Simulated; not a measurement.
**The energy per atom of Li3As (P6_3/mmc)**

Wanted: Li3As (P6_3/mmc) at rest, in the settings of the defect cells.

Program: an electronic-structure code. Level of theory: plane-wave PAW DFT, PBEsol; relaxation of a reference phase for chemical potentials; PAW set soft_1. Results are calculated unless marked as measured.

**1. The starting structure**

Symmetry: P6_3/mmc, No. 194, hexagonal system. Conventional cell: a = 4.341 Å, b = 4.341 Å, c = 7.746 Å, α = 90.00°, β = 90.00°, γ = 120.00°. Li has 3 As at 2.51 Å and 6 Li at 2.81 Å nearest. Li has 7 Li at 2.55 to 2.83 Å and 4 As at 2.60 to 2.81 Å nearest. Nearest to As lie 11 Li at 2.51 to 2.81 Å. Farther neighbours are not listed.

**2. Reference phase**

Lattice and positions are set free, within the symmetry that the program keeps.

The input, pbesol/input.yaml:

```yaml
crystal:
  lattice:
    - [4.3414715, 0.0, 0.0]
    - [-2.1707357, 3.7598246, 0.0]
    - [0.0, 0.0, 7.745609]
  atoms:
    - { symbol: Li, position: [0.0, 0.0, 0.25] }
    - { symbol: Li, position: [0.0, 0.0, 0.75] }
    - { symbol: Li, position: [0.33333333, 0.66666667, 0.585215] }
    - { symbol: Li, position: [0.66666667, 0.33333333, 0.085215] }
    - { symbol: Li, position: [0.66666667, 0.33333333, 0.414785] }
    - { symbol: Li, position: [0.33333333, 0.66666667, 0.914785] }
    - { symbol: As, position: [0.33333333, 0.66666667, 0.25] }
    - { symbol: As, position: [0.66666667, 0.33333333, 0.75] }
basis:
  ecutwfc: 420
  xc_grid: 2
hamiltonian:
  xc: pbesol
  pseudopotentials: { kind: paw, paw: { folder: soft_1 }, xc_functional: pbe }
kpoints:
  mp_grid: { grid: [7, 7, 4] }
scf:
  occupations: { method: fermi_dirac, width: 0.01 }
  max_iter: 150
output:
  forces: true
  stress: true
relax:
  f_tol: 0.01
  max_steps: 60
  cell: {}
checkpoint:
  write: "../pbesol.run"
  compress: false
  write_wavefunctions: false
  write_every: 100000
```

Started as:

```console
> dft run input.yaml --threads 4 --pin off --max-ram 15073MiB --backend cpu --events-out ev --progress --plain --runs-dir out
```

Numbers of over 12 decimals in the logs are rounded to 6 here.

Output:

```text
[... repeated set-up lines and file paths are left out, and long positions are rounded to six places ...]
Engine: dft, x86_64-unknown-linux-gnu
Pseudopotentials: kind: paw
Pseudopotential: Li, paw, valence charge 3, recommended cutoff 420 eV (normal), soft_1/Li.paw
Pseudopotential: As, paw, valence charge 15, recommended cutoff 420 eV (normal), soft_1/As.paw
Functional definition: PBEsol
  exchange = pbesol_x
  correlation = pbesol_c
Crystal: 8 atoms, lattice volume = 126.433 Å³
Basis set: ecut = 420 eV, 2443 PW (Γ), exchange–correlation on 60×60×108 points (8 copies of the dense FFT grid, shifted against one another)
Bands: 32, of which v1, the nominal top of the filled ones, is band 24 counted from 1 (23 counted from 0)
Symmetry: 24 space group operations
Space group: P63/mmc (ITA 194), of the structure as read, at distance tolerance 5.0e-5 Å
k-points: 24 of 196
Non-local potential: Li, projectors of the file, l = 0: 3, l = 1: 2, l = 2: 1
Non-local potential: As, projectors of the file, l = 0: 2, l = 1: 2, l = 2: 3, l = 3: 1
PAW form: soft (Blöchl's): semilocal exchange-correlation on the pseudo side does not see the compensation charge
PAW frozen core: As, regenerated for the run's functional, and the local potential with it (the file was generated under x = pbe(κ = 0.804, μ = 0.219515), c = pbe(β = 0.066725))
PAW one-centre angular grid: Li, 110 points (default); XC on 64 Gauss nodes
PAW one-centre angular grid: As, 590 points (default); XC on 64 Gauss nodes
Initial density: superposition of atomic densities (chi_scale 0.1, normalization cell, long waves kept (reshape's long-wave potential 0.00 eV rms))
Initial wavefunctions: pseudopotential atomic-orbital guess
Functional: x = pbesol(κ = 0.804, μ = 0.123457), c = pbesol(β = 0.046)
SCF iter   1: F=—  HF=-10850.033187 eV  |F-HF|=—  |Δ(HF+E_count)|=         —  Δρ=2.90e-2  dr2=9.35e-1  ethr=3.10e-3  ⟨swp⟩=6.5  Hψ=3141  notcnv=0
preconditioner: auto → Resta (q_TF=auto, 2.322 Å⁻¹)  ε∞=3.7  [insulator: Δε(μ)=0.820 eV  Ē_g=8.110 eV  σ=0.010 eV  W_gap=1.00  n_scr=22 (ndim 8)  ℏωp=13.2 eV  f_vac=0.000  D(μ)=0.00/eV (n_scr^D=0)  ε∞_Penn≈3.7]
SCF iter   2: F=—  HF=-10849.819466 eV  |F-HF|=—  |Δ(HF+E_count)|=   2.14e-1  Δρ=1.64e-2  dr2=3.41e-1  ethr=1.95e-3  ⟨swp⟩=2.0  Hψ=1092  notcnv=0  defer=60
SCF iter   3: F=—  HF=-10849.761149 eV  |F-HF|=—  |Δ(HF+E_count)|=   5.83e-2  Δρ=2.55e-3  dr2=1.51e-2  ethr=7.10e-4  ⟨swp⟩=3.0  Hψ=1268  notcnv=0  defer=60
SCF iter   4: F=—  HF=-10849.753584 eV  |F-HF|=—  |Δ(HF+E_count)|=   7.57e-3  Δρ=1.28e-3  dr2=3.33e-3  ethr=3.14e-5  ⟨swp⟩=2.1  Hψ=1274  notcnv=0  defer=60
SCF iter   5: F=—  HF=-10849.753416 eV  |F-HF|=—  |Δ(HF+E_count)|=   1.67e-4  Δρ=3.64e-4  dr2=2.34e-4  ethr=6.93e-6  ⟨swp⟩=3.0  Hψ=1272  notcnv=0  defer=60
SCF iter   6: F=—  HF=-10849.753503 eV  |F-HF|=—  |Δ(HF+E_count)|=   8.63e-5  Δρ=8.55e-5  dr2=1.20e-5  ethr=4.87e-7  ⟨swp⟩=2.1  Hψ=767  notcnv=0  defer=60
SCF iter   7: F=—  HF=-10849.753532 eV  |F-HF|=—  |Δ(HF+E_count)|=   2.91e-5  Δρ=1.04e-5  dr2=1.77e-7  ethr=2.50e-8  ⟨swp⟩=2.0  Hψ=1200  notcnv=0  defer=60
SCF iter   8: F=-10849.753532 eV  HF=-10849.753532 eV  |F-HF|=2.34e-9  |Δ(HF+E_count)|=   5.49e-8  Δρ=1.71e-6  dr2=5.18e-9  ethr=2.08e-10  ⟨swp⟩=4.0  Hψ=2432  notcnv=0
SCF 1 converged in 8 iterations: F = -10849.753532 eV  dr2 = 5.18e-9
  greatest PAW one-centre occupation: 1.000 electrons in one spin orbital (limit 2), on the Li atom at site 1 (counted from 0), in its partial waves of l = 0
relax step   1: F+E_penalty+E_count = -10849.75353175 eV  Δ(F+E_penalty+E_count) = +0.000e0 eV  max|allowed force component| = 2.342e-2 eV/Å  Δτ_max = 0.0000 Å  P = -0.291 GPa  Ω = 126.433 Å³  (8 SCF iters, dr2 threshold 1.00e-7 eV, accepted)
[... the SCF cycles and remarks between the steps are left out from here to the last step ...]
relax step   2: F+E_penalty+E_count = -10849.75453182 eV  Δ(F+E_penalty+E_count) = -1.000e-3 eV  max|allowed force component| = 1.796e-2 eV/Å  Δτ_max = 0.0075 Å  P = +0.012 GPa  Ω = 125.438 Å³  energy of the carried Pulay correction = +5.809e-5 eV  (4 SCF iters, dr2 threshold 2.82e-7 eV, accepted)
relax step   3: F+E_penalty+E_count = -10849.75470675 eV  Δ(F+E_penalty+E_count) = -1.749e-4 eV  max|allowed force component| = 1.826e-3 eV/Å  Δτ_max = 0.0030 Å  P = -0.011 GPa  Ω = 125.483 Å³  energy of the carried Pulay correction = +5.549e-5 eV  (4 SCF iters, dr2 threshold 2.21e-8 eV, accepted)
Initial wavefunctions: pseudopotential atomic-orbital guess (no wavefunctions were taken with the density)
iter 1 solved again at ethr=5.57e-7 eV; its pass at ethr=3.10e-3 eV (dr2=2.67e-4 eV) is discarded
SCF iter   1: F=—  HF=-10849.754626 eV  |F-HF|=—  |Δ(HF+E_count)|=         —  Δρ=3.64e-6  dr2=1.13e-8  ethr=5.57e-7  ⟨swp⟩=3.1  Hψ=4638  notcnv=0
eigensolver tolerance schedule: the retry pair's looser diagonalisation over-reported the residual by 23702.49 of it (diagonalisation noise at an unbounded share of the residual, at the tolerance the schedule requests for it); [...]
SCF iter   2: F=—  HF=-10849.754653 eV  |F-HF|=—  |Δ(HF+E_count)|=   2.69e-5  Δρ=2.15e-6  dr2=2.45e-9  ethr=2.35e-11  ⟨swp⟩=3.0  Hψ=1642  notcnv=0
SCF iter   3: F=—  HF=-10849.754653 eV  |F-HF|=—  |Δ(HF+E_count)|=   2.10e-9  Δρ=8.65e-7  dr2=5.77e-10  ethr=5.11e-12  ⟨swp⟩=2.0  Hψ=1200  notcnv=0
SCF iter   4: F=-10849.754653 eV  HF=-10849.754653 eV  |F-HF|=3.64e-12  |Δ(HF+E_count)|=  2.00e-10  Δρ=1.27e-7  dr2=3.49e-11  ethr=1.00e-12  ⟨swp⟩=2.8  Hψ=2806  notcnv=0
SCF 4 converged in 4 iterations: F = -10849.754653 eV  dr2 = 3.49e-11
relax step   4: F+E_penalty+E_count = -10849.75465336 eV  Δ(F+E_penalty+E_count) = +5.339e-5 eV  max|allowed force component| = 1.820e-3 eV/Å  Δτ_max = 0.0000 Å  P = -0.011 GPa  Ω = 125.483 Å³  stress off target by 1.64e-2 GPa  SCF on the basis re-selected at this cell (its energy is not comparable with the rows above)  (4 SCF iters)
basis re-selected at this cell: Δ(F+E_penalty+E_count) = +5.339e-5 eV, ΔP = -0.000 GPa vs the last step (what re-selecting the basis moved, of the pressure what is left beyond the Pulay correction that the steps carried, after the strain that the cell walked [...]
SCF converged after 4 iterations
Free energy (F): -10849.754653 eV
Harris-Foulkes:  -10849.754653 eV  (|F-HF|=3.64e-12)
Internal energy: -10849.754653 eV  (E = F + TS)
E sigma→0 (E₀):  -10849.754653 eV
Fermi energy:    4.608435 eV
--- Per-component energies (eV) ---
  E_band       = -1076.958917
  E_kinetic    = 297.400989
  E_local      = -5564.103505  (includes V_loc(G=0)·N_el)
  E_nonlocal   = -900.662139
  E_hartree    = 2818.114275
  E_xc         = -195.000934
  E_vxc        = -219.103332  (∫ρ·V_xc dr)
  E_paw        = -4078.870501  (= ΣΔE_a)
  E_vpaw       = -326.720980  (= ΣTr[D̂ρ^β])
  E_aug_tail   = 0.001542  (compensation charges beyond the density's cutoff)
  E_ewald      = -3228.567241
  E_core_change = 1.932860  (= ΣΔE_core)
  E_smearing   = -0.000000  (= −TS)
  E_closure    = 0.000000  (closes the sum)
  Σ components = -10849.754653   (vs F -10849.754653, Δ=0.00e0)
--- Forces (eV/Å), atoms counted from 1 ---
  atom   1  Li     0.00000000     0.00000000     0.00000000
  atom   2  Li    -0.00000000    -0.00000000    -0.00000000
  atom   3  Li     0.00000000     0.00000000     0.00181981
  atom   4  Li    -0.00000000    -0.00000000     0.00181981
  atom   5  Li    -0.00000000    -0.00000000    -0.00181981
  atom   6  Li     0.00000000     0.00000000    -0.00181981
  atom   7  As     0.00000000     0.00000000     0.00000000
  atom   8  As    -0.00000000    -0.00000000    -0.00000000
  max |Σ_I F_I| component: 6.42e-17 eV/Å
--- Stress (GPa, compression-positive) ---
       -0.007979      -0.000000       0.000000
       -0.000000      -0.007979       0.000000
        0.000000       0.000000      -0.016386
  P = ⅓ Tr σ = -0.0108 GPa (-0.108 kbar)
--- Relaxed structure (3 steps of the walk, 3 accepted, 1 SCFs on fresh bases) ---
  F+E_penalty+E_count = -10849.75465336 eV   max|allowed force component| = 1.820e-3 eV/Å   (the final SCF, on the basis selected at the relaxed cell)
  cell:  # Å, volume = 125.4826 Å³
    - [4.329438, -2.878750216168263e-8, 0.0]
    - [-2.164719, 3.749404, 0.0]
    - [0.0, 0.0, 7.730185]
  atoms:
    - { symbol: Li, position: [0, 0, 0.250000] }
    - { symbol: Li, position: [0, 0, 0.75] }
    - { symbol: Li, position: [0.333333, 0.666667, 0.584634] }
    - { symbol: Li, position: [0.666667, 0.333333, 0.084634] }
    - { symbol: Li, position: [0.666667, 0.333333, 0.415366] }
    - { symbol: Li, position: [0.333333, 0.666667, 0.915366] }
    - { symbol: As, position: [0.333333, 0.666667, 0.250000] }
    - { symbol: As, position: [0.666667, 0.333333, 0.75] }
```

The job ended after 8.7 s (4 threads of Intel Xeon Platinum 8259CL at 2.50GHz (Skylake/Cascade Lake), shared host; peak memory 0.52 GiB; 21 s of CPU time).

Step by step:

```
step  energy less that of the first step (eV)  largest force component (eV/Å)  pressure (GPa)  volume (Å³)
   1                                   0.0000                          0.0234           -0.29       126.43
   2                                  -0.0010                          0.0180            0.01       125.44
   3                                  -0.0012                          0.0018           -0.01       125.48
  4*                                  -0.0011                          0.0018           -0.01       125.48
```

Relaxation steps marked * repeat the geometry before them on a plane-wave basis chosen anew for their cell, so energy and pressure can jump there.

Forces are held to the 24 operations that the run works with; a distortion that breaks them can't arise in this run.

| conventional cell, symmetrised | before | after | change |
| --- | --- | --- | --- |
| a (Å) | 4.341 | 4.329 | -0.3 % |
| b (Å) | 4.341 | 4.329 | -0.3 % |
| c (Å) | 7.746 | 7.730 | -0.2 % |
| volume (Å³/atom) | 15.80 | 15.69 | -0.8 % |

The relaxed structure:

```
Li As
1.0
     4.32944    0.00000    0.00000
    -2.16472    3.74940    0.00000
     0.00000    0.00000    7.73018
Li As
6 2
Direct
  0.00000 0.00000 0.25000
  0.00000 0.00000 0.75000
  0.33333 0.66667 0.58463
  0.66667 0.33333 0.08463
  0.66667 0.33333 0.41537
  0.33333 0.66667 0.91537
  0.33333 0.66667 0.25000
  0.66667 0.33333 0.75000
```

This step gave:

```yaml
energy_per_atom_on_the_program_s_zero: -1356.2193 eV
```

**3. Summary of results**

| Property | Result |
| --- | --- |
| formation energy from Li (bcc) and As (grey arsenic (A7)) | -0.714 eV/atom |
| volume per atom, start and end | 15.80 and 15.69 Å³ |
| cell vectors at the end, lengths | 4.329, 4.329, 7.730 Å |

The cell shrank by 0.8 % in volume. The energy per atom is on the program's own zero and has a meaning only in differences between runs alike.

[Logs are printed without paths, hosts, clocks, repeated set-up lines and the standing remarks that a program may print on its own settings, such as how far it seeks lower states.]

[Elemental Th, Pa, Ac and Ra were run at their measured lattice, without relaxation.]

[Hosts, paths, dates, database ids (printed as entryN), source tags and the programs' standing remarks are cut or masked in the printed files.]
